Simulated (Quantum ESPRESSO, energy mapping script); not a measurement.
# Spin model of NaFeO2 from collinear orders (isotropic strain to volume × 0.94)

Wanted: the magnetic order of NaFeO2, its couplings and an estimate of its ordering temperature, by PBE+U (4.5 eV), QE, GBRV.

Program: Quantum ESPRESSO 7.5. Level of theory: PBE with U = 4.5 eV on Fe d, ortho-atomic projectors; plane waves, U on orthogonalised atomic orbitals unless named otherwise, collinear spin, no spin–orbit coupling. Results are calculated unless marked as measured.

This is a report of a sequence of runs, with most program output left out.

The database entry behind the starting cell differs from later determinations by our own check (an axis about 1.0 % short against later determinations), so it need not match the best structure at ambient conditions.

### 1. Set-up

The structure is trigonal, space group R-3m (No. 166). Conventional cell: a = 2.957 Å, b = 2.957 Å, c = 15.609 Å, α = 90.00°, β = 90.00°, γ = 120.00°. Nearest to Na lie 6 O at 2.44 Å. Nearest to Fe lie 6 O at 1.91 Å. Nearest to O lie 3 Fe at 1.91 Å and 3 Na at 2.44 Å. Farther neighbours and most contacts between anions are not listed.

This cell differs from the given one by: isotropic strain to volume × 0.94. Atoms follow the cell and are not relaxed.

The U corrects the self-interaction that lets semilocal functionals spread d and f electrons too far. Its value here is typed, not computed. These runs use Quantum ESPRESSO.

### 2. Order 1: parallel, cell A of 8 atoms

Each cell gets its own parallel run on the same mesh, so that most of the mesh error cancels in the differences.

The potential files are GBRV's for PBE; pw.x takes the functional from them. The tables below number the atoms in the order of the source structure, while pw.in lists the atoms with a U first.

Contents of pw.in:

```
&control
  calculation = 'scf'
  prefix = 'pw'
  outdir = './tmp/'
  pseudo_dir = './pseudo/'
  verbosity = 'low'
/
&system
  ibrav = 0
  nat = 8
  ntyp = 3
  ecutwfc = 45
  ecutrho = 360
  nbnd = 55
  occupations = 'smearing'
  smearing = 'fd'
  degauss = 0.00367493
  nspin = 2
  starting_magnetization(1) = 0.2500
/
&electrons
  conv_thr = 2.0e-08
  electron_maxstep = 120
  mixing_beta = 0.3
  mixing_mode = 'plain'
/
ATOMIC_SPECIES
  Fe 55.8450 Fe.upf
  Na 22.9898 Na.upf
  O 15.9990 O.upf
CELL_PARAMETERS angstrom
  -1.47855678 2.56093547 0.00000000
  -4.43567034 -2.56093547 0.00000000
  1.47855678 0.85364516 5.20293101
ATOMIC_POSITIONS crystal
  Fe 0.50000000 0.00000000 0.50000000
  Fe 0.00000000 0.50000000 0.50000000
  Na 0.50000000 0.50000000 0.00000000
  Na 0.00000000 0.00000000 0.00000000
  O 0.50000000 0.27800000 0.33400000
  O 0.00000000 0.77800000 0.33400000
  O 0.50000000 0.72200000 0.66600000
  O 0.00000000 0.22200000 0.66600000
K_POINTS automatic
  7 4 4 0 0 0
HUBBARD {ortho-atomic}
U Fe-3d 4.5
```

On the command line:

```console
$ OMP_NUM_THREADS=1 mpirun -n 4 pw.x -nk 4 -in pw.in > pw.out
```

Wall time 73 s (4 MPI ranks of Arm Neoverse V1, shared host); peak memory 0.69 GiB.

Spin moment in the sphere by atom:

| atom | spin moment in the sphere (μB) |
| --- | --- |
| Na1 | 0.01 |
| Na2 | 0.01 |
| Fe3 | 3.90 |
| Fe4 | 3.90 |
| O5 | 0.30 |
| O6 | 0.30 |
| O7 | 0.30 |
| O8 | 0.30 |

The run ends ferromagnetic.

### 3. Run 2 (compensated +−; cell A, 8 atoms)

This order reverses 4 of the 6 neighbours at 2.96 Å and 4 of the 6 neighbours at 5.48 Å, counted for an average magnetic atom.

Changes to pw.in since step 2:

```diff
@@ -10,6 +10,6 @@
   nat = 8
-  ntyp = 3
+  ntyp = 4
   ecutwfc = 45
   ecutrho = 360
-  nbnd = 55
+  nbnd = 50
   occupations = 'smearing'
@@ -19,2 +19,3 @@
   starting_magnetization(1) = 0.2500
+  starting_magnetization(2) = -0.2500
 /
@@ -27,3 +28,4 @@
 ATOMIC_SPECIES
-  Fe 55.8450 Fe.upf
+  Fe1 55.8450 Fe.upf
+  Fe2 55.8450 Fe.upf
   Na 22.9898 Na.upf
@@ -35,4 +37,4 @@
 ATOMIC_POSITIONS crystal
-  Fe 0.50000000 0.00000000 0.50000000
-  Fe 0.00000000 0.50000000 0.50000000
+  Fe1 0.50000000 0.00000000 0.50000000
+  Fe2 0.00000000 0.50000000 0.50000000
   Na 0.50000000 0.50000000 0.00000000
@@ -46,2 +48,3 @@
 HUBBARD {ortho-atomic}
-U Fe-3d 4.5
+U Fe1-3d 4.5
+U Fe2-3d 4.5
```

It took 72 s on 4 MPI ranks; peak memory 0.84 GiB.

Spin moment in the sphere by atom:

| atom | spin moment in the sphere (μB) |
| --- | --- |
| Na1 | 0.01 |
| Na2 | -0.01 |
| Fe3 | 3.83 |
| Fe4 | -3.83 |
| O5 | -0.08 |
| O6 | 0.08 |
| O7 | -0.08 |
| O8 | 0.08 |

The run ends antiferromagnetic, 115.98 meV a magnetic atom below the parallel order of its cell.

### 4. Order 3: parallel, cell B of 8 atoms

The parallel order again, as the reference for this cell.

This run holds the same structure in another cell (α 108.2 → 99.0°, β 90.0 → 105.7°).

Contents of pw.in:

```
&control
  calculation = 'scf'
  prefix = 'pw'
  outdir = './tmp/'
  pseudo_dir = './pseudo/'
  verbosity = 'low'
/
&system
  ibrav = 0
  nat = 8
  ntyp = 3
  ecutwfc = 45
  ecutrho = 360
  nbnd = 55
  occupations = 'smearing'
  smearing = 'fd'
  degauss = 0.00367493
  nspin = 2
  starting_magnetization(1) = 0.2500
/
&electrons
  conv_thr = 2.0e-08
  electron_maxstep = 120
  mixing_beta = 0.3
  mixing_mode = 'plain'
/
ATOMIC_SPECIES
  Fe 55.8450 Fe.upf
  Na 22.9898 Na.upf
  O 15.9990 O.upf
CELL_PARAMETERS angstrom
  -2.95711356 0.00000000 0.00000000
  0.00000000 5.12187093 0.00000000
  1.47855678 -0.85364516 -5.20293101
ATOMIC_POSITIONS crystal
  Fe 0.25000000 0.75000000 0.50000000
  Fe 0.75000000 0.25000000 0.50000000
  Na 0.00000000 0.00000000 0.00000000
  Na 0.50000000 0.50000000 0.00000000
  O 0.83300000 0.61100000 0.66600000
  O 0.33300000 0.11100000 0.66600000
  O 0.66700000 0.88900000 0.33400000
  O 0.16700000 0.38900000 0.33400000
K_POINTS automatic
  7 4 7 0 0 0
HUBBARD {ortho-atomic}
U Fe-3d 4.5
```

It took 1.8 min on 4 MPI ranks; peak memory 0.79 GiB; 7.1 min of CPU time.

The run ends ferromagnetic. For each magnetic atom its energy differs from the parallel run of the first cell by 0.01 meV, an error that one common reference would have brought in.

### 5. Compensated +− start in cell B (8 atoms)

This order reverses 4 of the 6 neighbours at 2.96 Å and 2 of the 6 neighbours at 5.48 Å, counted for an average magnetic atom.

Changes to pw.in since step 4:

```diff
@@ -10,6 +10,6 @@
   nat = 8
-  ntyp = 3
+  ntyp = 4
   ecutwfc = 45
   ecutrho = 360
-  nbnd = 55
+  nbnd = 50
   occupations = 'smearing'
@@ -19,2 +19,3 @@
   starting_magnetization(1) = 0.2500
+  starting_magnetization(2) = -0.2500
 /
@@ -27,3 +28,4 @@
 ATOMIC_SPECIES
-  Fe 55.8450 Fe.upf
+  Fe1 55.8450 Fe.upf
+  Fe2 55.8450 Fe.upf
   Na 22.9898 Na.upf
@@ -35,4 +37,4 @@
 ATOMIC_POSITIONS crystal
-  Fe 0.25000000 0.75000000 0.50000000
-  Fe 0.75000000 0.25000000 0.50000000
+  Fe1 0.25000000 0.75000000 0.50000000
+  Fe2 0.75000000 0.25000000 0.50000000
   Na 0.00000000 0.00000000 0.00000000
@@ -46,2 +48,3 @@
 HUBBARD {ortho-atomic}
-U Fe-3d 4.5
+U Fe1-3d 4.5
+U Fe2-3d 4.5
```

It took 1.7 min on 4 MPI ranks; peak memory 0.94 GiB; 6.9 min of CPU time.

The run ends antiferromagnetic, 116.80 meV a magnetic atom below the parallel order of its cell.

### 6. Parallel start in cell C (8 atoms)

This run holds the same structure in another cell (b 5.122 → 2.957 Å, c 5.476 → 10.545 Å, α 99.0 → 81.9°, β 105.7 → 81.9°, γ 90.0 → 60.0°).

Contents of pw.in:

```
&control
  calculation = 'scf'
  prefix = 'pw'
  outdir = './tmp/'
  pseudo_dir = './pseudo/'
  verbosity = 'low'
/
&system
  ibrav = 0
  nat = 8
  ntyp = 3
  ecutwfc = 45
  ecutrho = 360
  nbnd = 55
  occupations = 'smearing'
  smearing = 'fd'
  degauss = 0.00367493
  nspin = 2
  starting_magnetization(1) = 0.2500
/
&electrons
  conv_thr = 2.0e-08
  electron_maxstep = 120
  mixing_beta = 0.3
  mixing_mode = 'plain'
/
ATOMIC_SPECIES
  Fe 55.8450 Fe.upf
  Na 22.9898 Na.upf
  O 15.9990 O.upf
CELL_PARAMETERS angstrom
  1.47855678 -2.56093547 0.00000000
  2.95711356 0.00000000 0.00000000
  1.47855678 -0.85364515 10.40586202
ATOMIC_POSITIONS crystal
  Fe 0.75000000 0.75000000 0.75000000
  Fe 0.25000000 0.25000000 0.25000000
  Na 0.00000000 0.00000000 0.00000000
  Na 0.50000000 0.50000000 0.50000000
  O 0.61100000 0.61100000 0.16700000
  O 0.11100000 0.11100000 0.66700000
  O 0.88900000 0.88900000 0.33300000
  O 0.38900000 0.38900000 0.83300000
K_POINTS automatic
  8 8 8 0 0 0
HUBBARD {ortho-atomic}
U Fe-3d 4.5
```

The job ended after 1.9 min (4 MPI ranks; peak memory 1 GiB).

The run ends ferromagnetic. For each magnetic atom its energy differs from the parallel run of the first cell by -0.01 meV, an error that one common reference would have brought in.

### 7. Compensated +− start in cell C (8 atoms)

This order reverses 0 of the 6 neighbours at 2.96 Å and 6 of the 6 neighbours at 5.48 Å, counted for an average magnetic atom.

Changes to pw.in since step 6:

```diff
@@ -10,6 +10,6 @@
   nat = 8
-  ntyp = 3
+  ntyp = 4
   ecutwfc = 45
   ecutrho = 360
-  nbnd = 55
+  nbnd = 50
   occupations = 'smearing'
@@ -19,2 +19,3 @@
   starting_magnetization(1) = 0.2500
+  starting_magnetization(2) = -0.2500
 /
@@ -27,3 +28,4 @@
 ATOMIC_SPECIES
-  Fe 55.8450 Fe.upf
+  Fe1 55.8450 Fe.upf
+  Fe2 55.8450 Fe.upf
   Na 22.9898 Na.upf
@@ -35,4 +37,4 @@
 ATOMIC_POSITIONS crystal
-  Fe 0.75000000 0.75000000 0.75000000
-  Fe 0.25000000 0.25000000 0.25000000
+  Fe1 0.75000000 0.75000000 0.75000000
+  Fe2 0.25000000 0.25000000 0.25000000
   Na 0.00000000 0.00000000 0.00000000
@@ -46,2 +48,3 @@
 HUBBARD {ortho-atomic}
-U Fe-3d 4.5
+U Fe1-3d 4.5
+U Fe2-3d 4.5
```

It took 1.8 min on 4 MPI ranks; peak memory 0.84 GiB.

The run ends antiferromagnetic, 1.74 meV a magnetic atom below the parallel order of its cell.

### 8. Mapping onto a Heisenberg model

Each energy difference is a sum of couplings weighted by the pairs that the order reverses. A few near shells are fitted to the differences by least squares. Energies are those extrapolated to zero occupation width, not the free energies F.

The orders side by side; each is measured from the parallel order in the same cell and on the same mesh:

| order | atoms | energy (meV a magnetic atom) | moments (μB) | moments kept as typed | opposed neighbours at 2.96, 5.48 Å |
| --- | --- | --- | --- | --- | --- |
| parallel in cell A | 8 | 0.00 | 3.90 | yes | 0, 0 |
| compensated +− in cell A | 8 | -115.98 | 3.83 | yes | 4, 4 |
| parallel in cell B | 8 | 0.00 | 3.90 | yes | 0, 0 |
| compensated +− in cell B | 8 | -116.80 | 3.83 | yes | 4, 2 |
| parallel in cell C | 8 | 0.00 | 3.90 | yes | 0, 0 |
| compensated +− in cell C | 8 | -1.74 | 3.90 | yes | 0, 6 |

Fitted to E = −Σ J e·e over ordered pairs of unit vectors (J > 0 favours parallel moments):

| pair | distance (Å) | neighbours | J (meV) |
| --- | --- | --- | --- |
| Fe–Fe | 2.96 | 6 | -14.5 |
| Fe–Fe | 5.48 | 6 | -0.126 |

These orders cannot tell some unfitted shells from fitted ones: the value at 2.96 Å holds J(2.96) + J(5.12) + 2 J(7.82) and the value at 5.48 Å holds J(5.48) + 2 J(6.89); other unfitted shells add to the values wholly or in part. No temperature is drawn.

Adding the shell at 6.22 Å gives -14, -0.057 and -0.087 meV, an exact solve that tests nothing.

The script's first fit took in one more shell; these couplings were computed anew from the same energies.

Limits of this fit: it ranks the two lowest orders otherwise than their energies do.

### 9. Against the first cell

The first set of orders, under PBE+U (4.5 eV), QE, GBRV, isotropic strain to volume × 1, took 41 min of CPU time summed over its finished orders (seed run apart), these 38 min.

| quantity | this set | first set |
| --- | --- | --- |
| J at 2.96 Å (3.02 Å in the first set), meV | -14.5 | -11.3 |
| J at 5.48 Å (5.59 Å in the first set), meV | -0.126 | -0.103 |

The coupling that led in the first set goes from -11.3 to -14.5 meV.

### 10. Summary of results

| Item | Value |
| --- | --- |
| lowest order tried | compensated +− in cell B |
| largest fitted value (a combination of shells), Fe–Fe at 2.96 Å | -14.5 meV |

What this shows: Of the orders tried, NaFeO2 (isotropic strain to volume × 0.94) prefers the order “compensated +− in cell B” under PBE+U (4.5 eV), QE, GBRV, with 4 of 6 neighbours at 2.96 Å and 2 of 6 neighbours at 5.48 Å opposed. Orders that were not tried, spirals among them, may lie lower. The largest fitted value is -14 meV, at 2.96 Å. It is a combination of shells that these orders cannot split, so neither its size nor its sign can be laid on that pair alone. The orders also reverse pairs at 5.12 and 6.22 Å, which are not fitted, so the fitted values hold their part too. No fitted order reverses the pairs at 5.91 Å, so their coupling is unknown and is set to zero in the model. With 3 differences for 2 couplings the fit misses by 0.66 meV at most, a small part of the spread. Taking in the shell at 6.22 Å as well gives -14, -0.057 and -0.087 meV. The shorter fit, which has an equation to spare, is the one used. In the fitted orders moments change by up to 1.6 % against the parallel run of the same cell, so their size stays put. With a near shell that the orders cannot separate, no temperature is given.

[Logs and program files are shortened in this print: banners, set-up blocks, solver, clock and traceback lines can be left out without a mark of their own.]

[Logs are printed without paths, hosts, clocks, repeated set-up lines and the standing remarks that a program may print on its own settings, such as how far it seeks lower states.]

[Hosts, paths, dates, database ids (printed as entryN), source tags and the programs' standing remarks are cut or masked in the printed files.]

[Where a cell is said to come from a database of computed structures, the database is the Materials Project.]
